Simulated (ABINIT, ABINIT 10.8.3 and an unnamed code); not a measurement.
## K2Te (Fm-3m): Bethe-Salpeter spectra with ABINIT

Aim: the absorption spectrum of K2Te (Fm-3m) with electron-hole interaction, and what each part of the kernel does.

Calculated with ABINIT 10.8.3 and the unnamed code; LDA and many-body steps on it, plane waves.

Report form: the programs' logs are mostly left out.

The database entry behind the starting cell differs from later determinations by our own check (0.1 to 0.3 % short, probably kX units), so it need not match the best structure at ambient conditions.

**1. The starting structure**

It takes space group Fm-3m (No. 225, cubic). Conventional cell: a = 8.152 Å, b = 8.152 Å, c = 8.152 Å, α = 90.00°, β = 90.00°, γ = 90.00°. Nearest to K lie 4 Te at 3.53 Å. Te has 8 K at 3.53 Å nearest. Farther neighbours and most contacts between anions are not listed.

The cell and positions come from the Crystallography Open Database and are kept as given unless a step says otherwise. Spin-orbit coupling is left out unless a step names it.

**2. Empty states on the mesh, 2×2×2 mesh, 91 bands**

This step: ABINIT 10.8.3; DFT, LDA, plane waves, norm-conserving pseudopotentials.

The sums over transitions need many empty states on a uniform mesh; this step solves for them.

File run.abi:

```
acell 3*1.0 Angstrom
rprim 
  0.000000000000 4.076000000000 4.076000000000
  4.076000000000 0.000000000000 4.076000000000
  4.076000000000 4.076000000000 0.000000000000
ntypat 2
znucl 19 52
natom 3
typat 1 1 2
xred 
  0.250000000000 0.250000000000 0.250000000000
  0.750000000000 0.750000000000 0.750000000000
  0.000000000000 0.000000000000 0.000000000000
pp_dirpath "pseudos"
pseudos "K.upf, Te.upf"
ecut 34
ngkpt 2 2 2
nshiftk 1
shiftk 0 0 0
kptopt 1
chksymbreak 0
iscf -2
irdden 1
istwfk *1
nband 91
nbdbuf 8
tolwfr 1e-09
nstep 60
prtvol 0
indata_prefix "in"
outdata_prefix "out"
tmpdata_prefix "tmp"
```

On the command line:

```console
$ OMP_NUM_THREADS=1 mpirun -n 4 abinit run.abi > log
```

Numbers from this step:

- gap: 1.961 eV
- k of the valence top: 0.5, 0, 0
- k of the conduction bottom: 0, 0, 0
- least direct gap: 2.020 eV
- k points computed: 3
- lowest point of the top converged band, above the valence top: 31.90 eV

On this mesh the gap is 1.961 eV.

The density comes from a self-consistent run that is not shown.

**3. Screening, 2×2×2 mesh, 83 bands, screening to 98 eV**

The RPA dielectric matrix is built and inverted for each q.

This step: RPA screening on LDA, plane waves, norm-conserving pseudopotentials.

Edit run.abi of step 2 so:

```diff
@@ -21,10 +21,11 @@
 chksymbreak 0
-iscf -2
-irdden 1
 istwfk *1
-nband 91
-nbdbuf 8
-tolwfr 1e-09
-nstep 60
-prtvol 0
+occopt 1
+irdwfk 1
+optdriver 3
+nband 83
+ecuteps 3.6
+inclvkb 2
+awtr 1
+symchi 1
 indata_prefix "in"
```

This step gave:

| Quantity | Value |
| --- | --- |
| ε∞ with local fields, on this mesh, along the program's q direction | 5.163 |
| the same without local fields | 6.379 |
| plasma frequency | 18.61 eV |
| plane waves in the screening matrix | 307 |

Local fields lower ε∞ by 19 %. On a Γ-centred mesh this coarse the value itself is usually too large, while a short band sum pulls it down.

**4. Self-energy, 2×2×2 mesh, 83 bands, screening to 98 eV**

The self-energy is evaluated for the states that the input lists, and the levels follow from it, in one-shot runs by the linearised quasiparticle equation.

This step: G0W0 on LDA, plane waves, norm-conserving pseudopotentials.

Edit run.abi of step 3 so:

```diff
@@ -24,8 +24,17 @@
 irdwfk 1
-optdriver 3
+optdriver 4
 nband 83
+gwcalctyp 0
+ecutsigx 34
+symsigma 1
+nkptgw 2
+kptgw 
+  0.5000000000 0.0000000000 0.0000000000
+  0.0000000000 0.0000000000 0.0000000000
+bdgw 
+  16 19
+  15 20
 ecuteps 3.6
-inclvkb 2
-awtr 1
-symchi 1
+irdscr 1
+ppmodel 1
 indata_prefix "in"
```

Numbers from this step:

```yaml
g0w0_gap_on_the_points_computed: 3.490 eV
starting_gap_on_the_mesh: 1.961 eV
k_of_the_valence_top: 0.5, 0, 0
k_of_the_conduction_bottom: 0, 0, 0
least_direct_g0w0_gap_on_the_computed_points: 3.531 eV
```

The gap on the mesh goes from 1.96 eV to 3.49 eV, a correction of +1.53 eV.

The gap opens by 1.529 eV; the next steps shift the empty bands rigidly by 1.529 eV.

**5. Excitons**

Light makes an electron and a hole together. The Bethe-Salpeter equation adds their screened attraction and their exchange, in a window of bands around the gap.

This step: Bethe-Salpeter equation on LDA with a scissors shift, plane waves, norm-conserving pseudopotentials.

Edit run.abi of step 4 so:

```diff
@@ -24,17 +24,17 @@
 irdwfk 1
-optdriver 4
-nband 83
-gwcalctyp 0
-ecutsigx 34
-symsigma 1
-nkptgw 2
-kptgw 
-  0.5000000000 0.0000000000 0.0000000000
-  0.0000000000 0.0000000000 0.0000000000
-bdgw 
-  16 19
-  15 20
+optdriver 99
+bs_calctype 1
+mbpt_sciss 1.529 eV
+bs_loband 15
+nband 26
+bs_exchange_term 1
+bs_coulomb_term 11
+bs_coupling 0
+bs_algorithm 1
+bs_freq_mesh 0 10 0.1 eV
+zcut 0.15 eV
 ecuteps 3.6
+ecutwfn 17
+inclvkb 2
 irdscr 1
-ppmodel 1
 indata_prefix "in"
```

Numbers from this step:

```
direct gap of the transition levels                            : 3.549 eV
transitions in the window                                      : 216
first strong exciton (over a fiftieth of the strongest listed) : 2.878 eV
lowest state                                                   : 2.878 eV
binding of the lowest state below the direct gap               : 0.6700 eV
Coulomb term of one mesh cell                                  : 0.7712 eV
```

The binding is 0.87 times the screened Coulomb term of one mesh cell (0.77 eV), so it is not shown settled.

The lowest state lies at 2.878 eV, 0.670 eV under the direct gap.

Lines within 3 meV are set at the lowest of them, and the highest group, which the list may cut short, is left out. Lines of the exciton spectrum (strongest = 100):

```
position (eV)  lines merged  oscillator strength, relative
        2.878             1                             52
        2.882             2                            100
        3.819             1                            0.0
        3.893             2                            3.8
        3.945             2                            9.4
        3.979             1                            6.3
        4.579             2                             15
        4.589             1                            0.0
        4.617             1                             20
        4.655             2                            0.3
```

Mean over the three Cartesian directions of q; broadening 0.15 eV; transition window only. Limits: finite bands, cutoff and mesh; exchange with frozen shells missing; no spin-orbit coupling; coarse k mesh; exciton not shown settled in the k mesh. Table of ε₂ by photon energy; read off at these points:

```csv
photon energy (eV),BSE,no electron-hole interaction,"Kohn-Sham, no shift"
0.00,0,0,0
0.30,0.0275,0.014,0.061
0.50,0.0474,0.0238,0.109
0.80,0.0825,0.0399,0.207
1.10,0.129,0.0591,0.384
1.40,0.200,0.0835,0.815
1.60,0.271,0.104,1.62
1.90,0.458,0.147,8.37
2.20,0.909,0.215,5.77
2.40,1.71,0.288,2.21
2.70,7.60,0.491,1.57
2.90,18.2,0.785,2.95
3.00,11.4,1.05,4.05
3.20,3.56,2.24,2.46
3.50,1.49,12.4,3.80
3.80,2.09,3.86,15.2
4.10,2.22,1.56,8.62
4.30,2.16,1.83,5.23
4.60,7.10,3.68,3.52
4.80,8.95,2.30,6.00
4.90,7.48,2.54,6.83
5.10,6.99,5.37,2.55
5.40,3.34,12.5,1.15
5.60,5.63,8.30,1.48
5.70,5.41,8.68,1.28
5.90,2.36,4.04,0.896
6.20,0.891,3.78,1.58
6.50,0.774,5.17,5.83
6.80,0.741,1.38,3.25
7.00,0.960,1.21,3.14
7.30,3.54,1.06,1.76
7.50,5.35,0.922,0.976
7.60,5.02,1.07,0.927
7.80,2.86,2.18,1.15
8.10,2.21,6.13,1.87
8.40,2.83,3.27,0.469
8.60,1.88,3.29,0.256
8.90,3.24,1.40,0.147
9.00,3.70,1.04,0.129
9.20,2.21,0.998,0.102
9.50,0.552,1.65,0.0776
9.70,0.315,1.48,0.0664
10.00,0.181,0.368,0.0541
```

**6. Triplet (no exchange term)**

Edit run.abi of step 5 so:

```diff
@@ -28,4 +28,4 @@
 bs_loband 15
-nband 26
-bs_exchange_term 1
+nband 21
+bs_exchange_term 0
 bs_coulomb_term 11
@@ -33,3 +33,3 @@
 bs_algorithm 1
-bs_freq_mesh 0 10 0.1 eV
+bs_freq_mesh 0 8 0.05 eV
 zcut 0.15 eV
```

The lowest triplet lies at 2.802 eV; without spin-orbit coupling triplets are dark, so no spectrum is read.

**7. Beyond Tamm-Dancoff**

Edit run.abi of step 6 so:

```diff
@@ -29,5 +29,5 @@
 nband 21
-bs_exchange_term 0
+bs_exchange_term 1
 bs_coulomb_term 11
-bs_coupling 0
+bs_coupling 1
 bs_algorithm 1
```

Numbers from this step:

```yaml
direct_gap_of_the_transition_levels: 3.549 eV
transitions_in_the_window: 96
lowest_state: 2.89 eV
binding_of_the_lowest_state_below_the_direct_gap: 0.6585 eV
coulomb_term_of_one_mesh_cell: 0.7712 eV
```

The binding is 0.85 times the screened Coulomb term of one mesh cell (0.77 eV), so it is not shown settled.

The lowest state lies at 2.890 eV, 0.659 eV under the direct gap.

The ε₂ has structure finer than the step of the table below, so its rows give means over 0.2 eV, whole bins alone (the curve runs from 0 to 7.95 eV). Peaks (eV: height): BSE 2.90: 17.3, 4.80: 8.70, 5.65: 6.47; no electron-hole interaction 3.55: 13.7, 5.30: 15, 6.40: 6.97; Kohn-Sham, no shift 2.00: 13.4, 3.80: 15.2, 4.85: 6.85.

Mean over the three Cartesian directions of q; broadening 0.15 eV; transition window only. Limits: finite bands, cutoff and mesh; exchange with frozen shells missing; no spin-orbit coupling; coarse k mesh; exciton not shown settled in the k mesh. Table of ε₂ by photon energy; means over each step:

```
photon energy (eV)     BSE  no electron-hole interaction  Kohn-Sham, no shift
               0.2  0.0167                       0.00893               0.0394
               0.4  0.0344                        0.0181               0.0828
               0.6  0.0538                        0.0279                0.136
               0.8  0.0763                        0.0385                0.206
               1.0   0.104                        0.0505                0.310
               1.2   0.138                        0.0644                0.485
               1.4   0.185                        0.0811                0.829
               1.6   0.252                         0.102                 1.69
               1.8   0.355                         0.128                 4.79
               2.0   0.527                         0.163                 11.8
               2.2   0.857                         0.212                 6.24
               2.4    1.63                         0.285                 2.31
               2.6    4.10                         0.402                 1.54
               2.8    12.8                         0.615                 2.07
               3.0    11.5                          1.07                 3.66
               3.2    3.70                          2.37                 2.58
               3.4    1.76                          7.40                 2.81
               3.6    1.38                          11.3                 6.77
               3.8    2.06                          4.16                 13.6
               4.0    2.72                          1.88                 8.76
               4.2    1.89                          1.59                 7.58
               4.4    2.79                          2.70                 3.96
               4.6    6.25                          3.51                 3.57
               4.8    8.17                          2.39                 5.75
               5.0    6.44                          3.58                 4.46
               5.2    5.13                          9.90                 1.67
               5.4    3.38                          12.3                 1.06
               5.6    5.46                          8.41                 1.20
               5.8    4.41                          6.12                0.732
               6.0    1.84                          3.59                0.447
               6.2   0.934                          3.98                0.484
               6.4   0.788                          6.24                0.874
               6.6    1.06                          3.09                0.594
               6.8   0.669                          1.32                0.258
               7.0   0.406                          1.09                0.160
               7.2   0.446                          1.12                0.118
               7.4   0.794                         0.585               0.0941
               7.6   0.515                         0.432               0.0783
               7.8   0.222                         0.598               0.0668
```

**8. RPA with local fields (no direct term)**

Edit run.abi of step 7 so:

```diff
@@ -28,8 +28,8 @@
 bs_loband 15
-nband 21
+nband 26
 bs_exchange_term 1
-bs_coulomb_term 11
-bs_coupling 1
-bs_algorithm 1
-bs_freq_mesh 0 8 0.05 eV
+bs_coulomb_term 0
+bs_coupling 0
+bs_algorithm 2
+bs_freq_mesh 0 10 0.1 eV
 zcut 0.15 eV
@@ -39,2 +39,4 @@
 irdscr 1
+bs_haydock_niter 300
+bs_haydock_tol -0.02 0
 indata_prefix "in"
```

This step gave:

| Quantity | Value |
| --- | --- |
| direct gap of the transition levels | 3.549 eV |
| transitions in the window | 216 |

**9. Dielectric constant by perturbation theory**

This step: unnamed code; DFT, LDA, linear response to an electric field, plane waves, PAW.

The response to a uniform field gives ε∞, a yardstick for the screening that GW builds on its mesh.

File input.yaml:

```yaml
crystal:
  lattice:
    - [0.0, 4.076, 4.076]
    - [4.076, 0.0, 4.076]
    - [4.076, 4.076, 0.0]
  atoms:
    - { symbol: K, position: [0.25, 0.25, 0.25] }
    - { symbol: K, position: [0.75, 0.75, 0.75] }
    - { symbol: Te, position: [0.0, 0.0, 0.0] }
kpoints:
  mp_grid: { grid: [6, 6, 6] }
hamiltonian:
  xc: lda
scf:
  occupations: { method: fixed }
dielectric: {}
```

On the command line:

```console
$ dft run input.yaml --threads 4 --pin off --max-ram 5529MiB --backend cpu --events-out ev --progress --plain --runs-dir out
```

The job ended after 36 s (4 threads; peak memory 0.7 GiB; 2.2 min of CPU time).

The field response gives a mean ε∞ of 3.59, which the model screening below takes as its input.

**10. Model screening**

This step: ABINIT 10.8.3; Bethe-Salpeter equation on LDA with a scissors shift, plane waves, norm-conserving pseudopotentials.

Edit run.abi of step 8 so:

```diff
@@ -30,3 +30,3 @@
 bs_exchange_term 1
-bs_coulomb_term 0
+bs_coulomb_term 21
 bs_coupling 0
@@ -38,3 +38,4 @@
 inclvkb 2
-irdscr 1
+mdf_epsinf 3.59
+irdden 1
 bs_haydock_niter 300
```

On the command line:

```console
$ OMP_NUM_THREADS=1 mpirun -n 4 abinit run.abi > log
```

This step gave:

- direct gap of the transition levels: 3.549 eV
- transitions in the window: 216
- Coulomb term of one mesh cell: 1.109 eV

**11. Empty states on the mesh, 4×4×4 mesh, 32 bands**

This step: DFT, LDA, plane waves, norm-conserving pseudopotentials.

File run.abi:

```
acell 3*1.0 Angstrom
rprim 
  0.000000000000 4.076000000000 4.076000000000
  4.076000000000 0.000000000000 4.076000000000
  4.076000000000 4.076000000000 0.000000000000
ntypat 2
znucl 19 52
natom 3
typat 1 1 2
xred 
  0.250000000000 0.250000000000 0.250000000000
  0.750000000000 0.750000000000 0.750000000000
  0.000000000000 0.000000000000 0.000000000000
pp_dirpath "pseudos"
pseudos "K.upf, Te.upf"
ecut 34
ngkpt 4 4 4
nshiftk 1
shiftk 0.11 0.21 0.31
kptopt 3
chksymbreak 0
iscf -2
irdden 1
istwfk *1
nband 32
nbdbuf 4
tolwfr 1e-09
nstep 60
prtvol 0
indata_prefix "in"
outdata_prefix "out"
tmpdata_prefix "tmp"
```

This step gave:

| Quantity | Value |
| --- | --- |
| gap | 2.065 eV |
| k of the valence top | -0.4725, 0.0525, 0.0775 |
| k of the conduction bottom | 0.0275, 0.0525, 0.0775 |
| least direct gap | 2.121 eV |
| k points computed | 64 |
| lowest point of the top converged band, above the valence top | 8.409 eV |

On this mesh the gap is 2.065 eV.

**12. Denser, shifted k mesh (4×4×4)**

This step: Bethe-Salpeter equation on LDA with a scissors shift, plane waves, norm-conserving pseudopotentials.

Edit run.abi of step 11 so:

```diff
@@ -21,10 +21,23 @@
 chksymbreak 0
-iscf -2
+istwfk *1
+occopt 1
+irdwfk 1
+optdriver 99
+bs_calctype 1
+mbpt_sciss 1.529 eV
+bs_loband 15
+nband 26
+bs_exchange_term 1
+bs_coulomb_term 21
+bs_coupling 0
+bs_algorithm 2
+bs_freq_mesh 0 10 0.1 eV
+zcut 0.15 eV
+ecuteps 3
+ecutwfn 17
+inclvkb 2
+mdf_epsinf 3.59
 irdden 1
-istwfk *1
-nband 32
-nbdbuf 4
-tolwfr 1e-09
-nstep 60
-prtvol 0
+bs_haydock_niter 300
+bs_haydock_tol -0.02 0
 indata_prefix "in"
```

Numbers from this step:

```
direct gap of the transition levels : 3.649 eV
transitions in the window           : 1728
Coulomb term of one mesh cell       : 0.5543 eV
```

Mean over the three Cartesian directions of q; broadening 0.15 eV; transition window only. Limits: finite bands, cutoff and mesh; exchange with frozen shells missing; no spin-orbit coupling; exciton not shown settled in the k mesh. ε₂ against photon energy; read off at these points:

```
photon energy (eV)      BSE  no electron-hole interaction  Kohn-Sham, no shift
              0.00        0                             0                    0
              0.30  0.00973                       0.00567               0.0169
              0.50   0.0165                       0.00963               0.0290
              0.80   0.0277                        0.0159               0.0505
              1.10   0.0412                        0.0228               0.0799
              1.40   0.0584                        0.0309                0.128
              1.60   0.0733                        0.0372                0.188
              1.90    0.105                        0.0487                0.475
              2.20    0.159                        0.0639                 1.17
              2.40    0.224                        0.0774                0.723
              2.70    0.468                         0.107                 1.60
              3.00     1.89                         0.161                 2.95
              3.10     2.68                         0.192                 3.28
              3.20     2.20                         0.236                 3.60
              3.50     1.90                         0.682                 3.62
              3.80     4.10                         0.935                 5.06
              3.90     4.26                         0.747                 4.75
              4.10     3.44                         0.970                 4.05
              4.30     2.90                          1.93                 5.21
              4.60     3.39                          3.19                 5.46
              4.70     3.80                          3.52                 4.94
              4.90     3.35                          3.83                 5.37
              5.10     4.20                          3.82                 5.17
              5.30     5.29                          4.99                 4.58
              5.40     5.18                          4.92                 4.36
              5.70     4.10                          4.24                 2.82
              5.90     3.37                          5.92                 2.20
              6.20     3.01                          5.03                 2.24
              6.50     2.80                          5.45                 2.57
              6.80     1.87                          4.68                 2.14
              7.00     2.20                          4.14                 2.24
              7.30     2.86                          2.51                 1.97
              7.40     2.87                          2.26                 1.72
              7.60     2.79                          2.16                 1.82
              7.80     2.78                          2.39                 1.95
              8.10     2.63                          2.49                0.853
              8.40     2.53                          2.12                0.306
              8.60     2.82                          2.30                0.204
              8.90     1.71                          1.78                0.123
              9.20    0.633                          1.92               0.0875
              9.50    0.285                          1.34               0.0673
              9.70    0.195                         0.653               0.0578
             10.00    0.122                         0.263               0.0473
```

(Part 1 of 2 ends here.)

[Paths, hosts, dates, memory and timing lines, banners, echoed tables and standing remarks are left out of the program output.]

[Logs are printed without paths, hosts, clocks, repeated set-up lines and the standing remarks that a program may print on its own settings, such as how far it seeks lower states.]

[Runs of the session that timed out or met a known fault of the program may be left out.]

[Hosts, paths, dates, database ids (printed as entryN), source tags and the programs' standing remarks are cut or masked in the printed files.]

[G0W0 gaps are taken among the corrected bands and points alone; a level outside them can change the order at an edge.]

[Where the unnamed code stands beside ABINIT at settings called matched, ABINIT's density can come from a denser mesh and the files from another edition; pairs whose starting gaps differed by over 0.03 eV were left out, so agreement reads better than it is.]
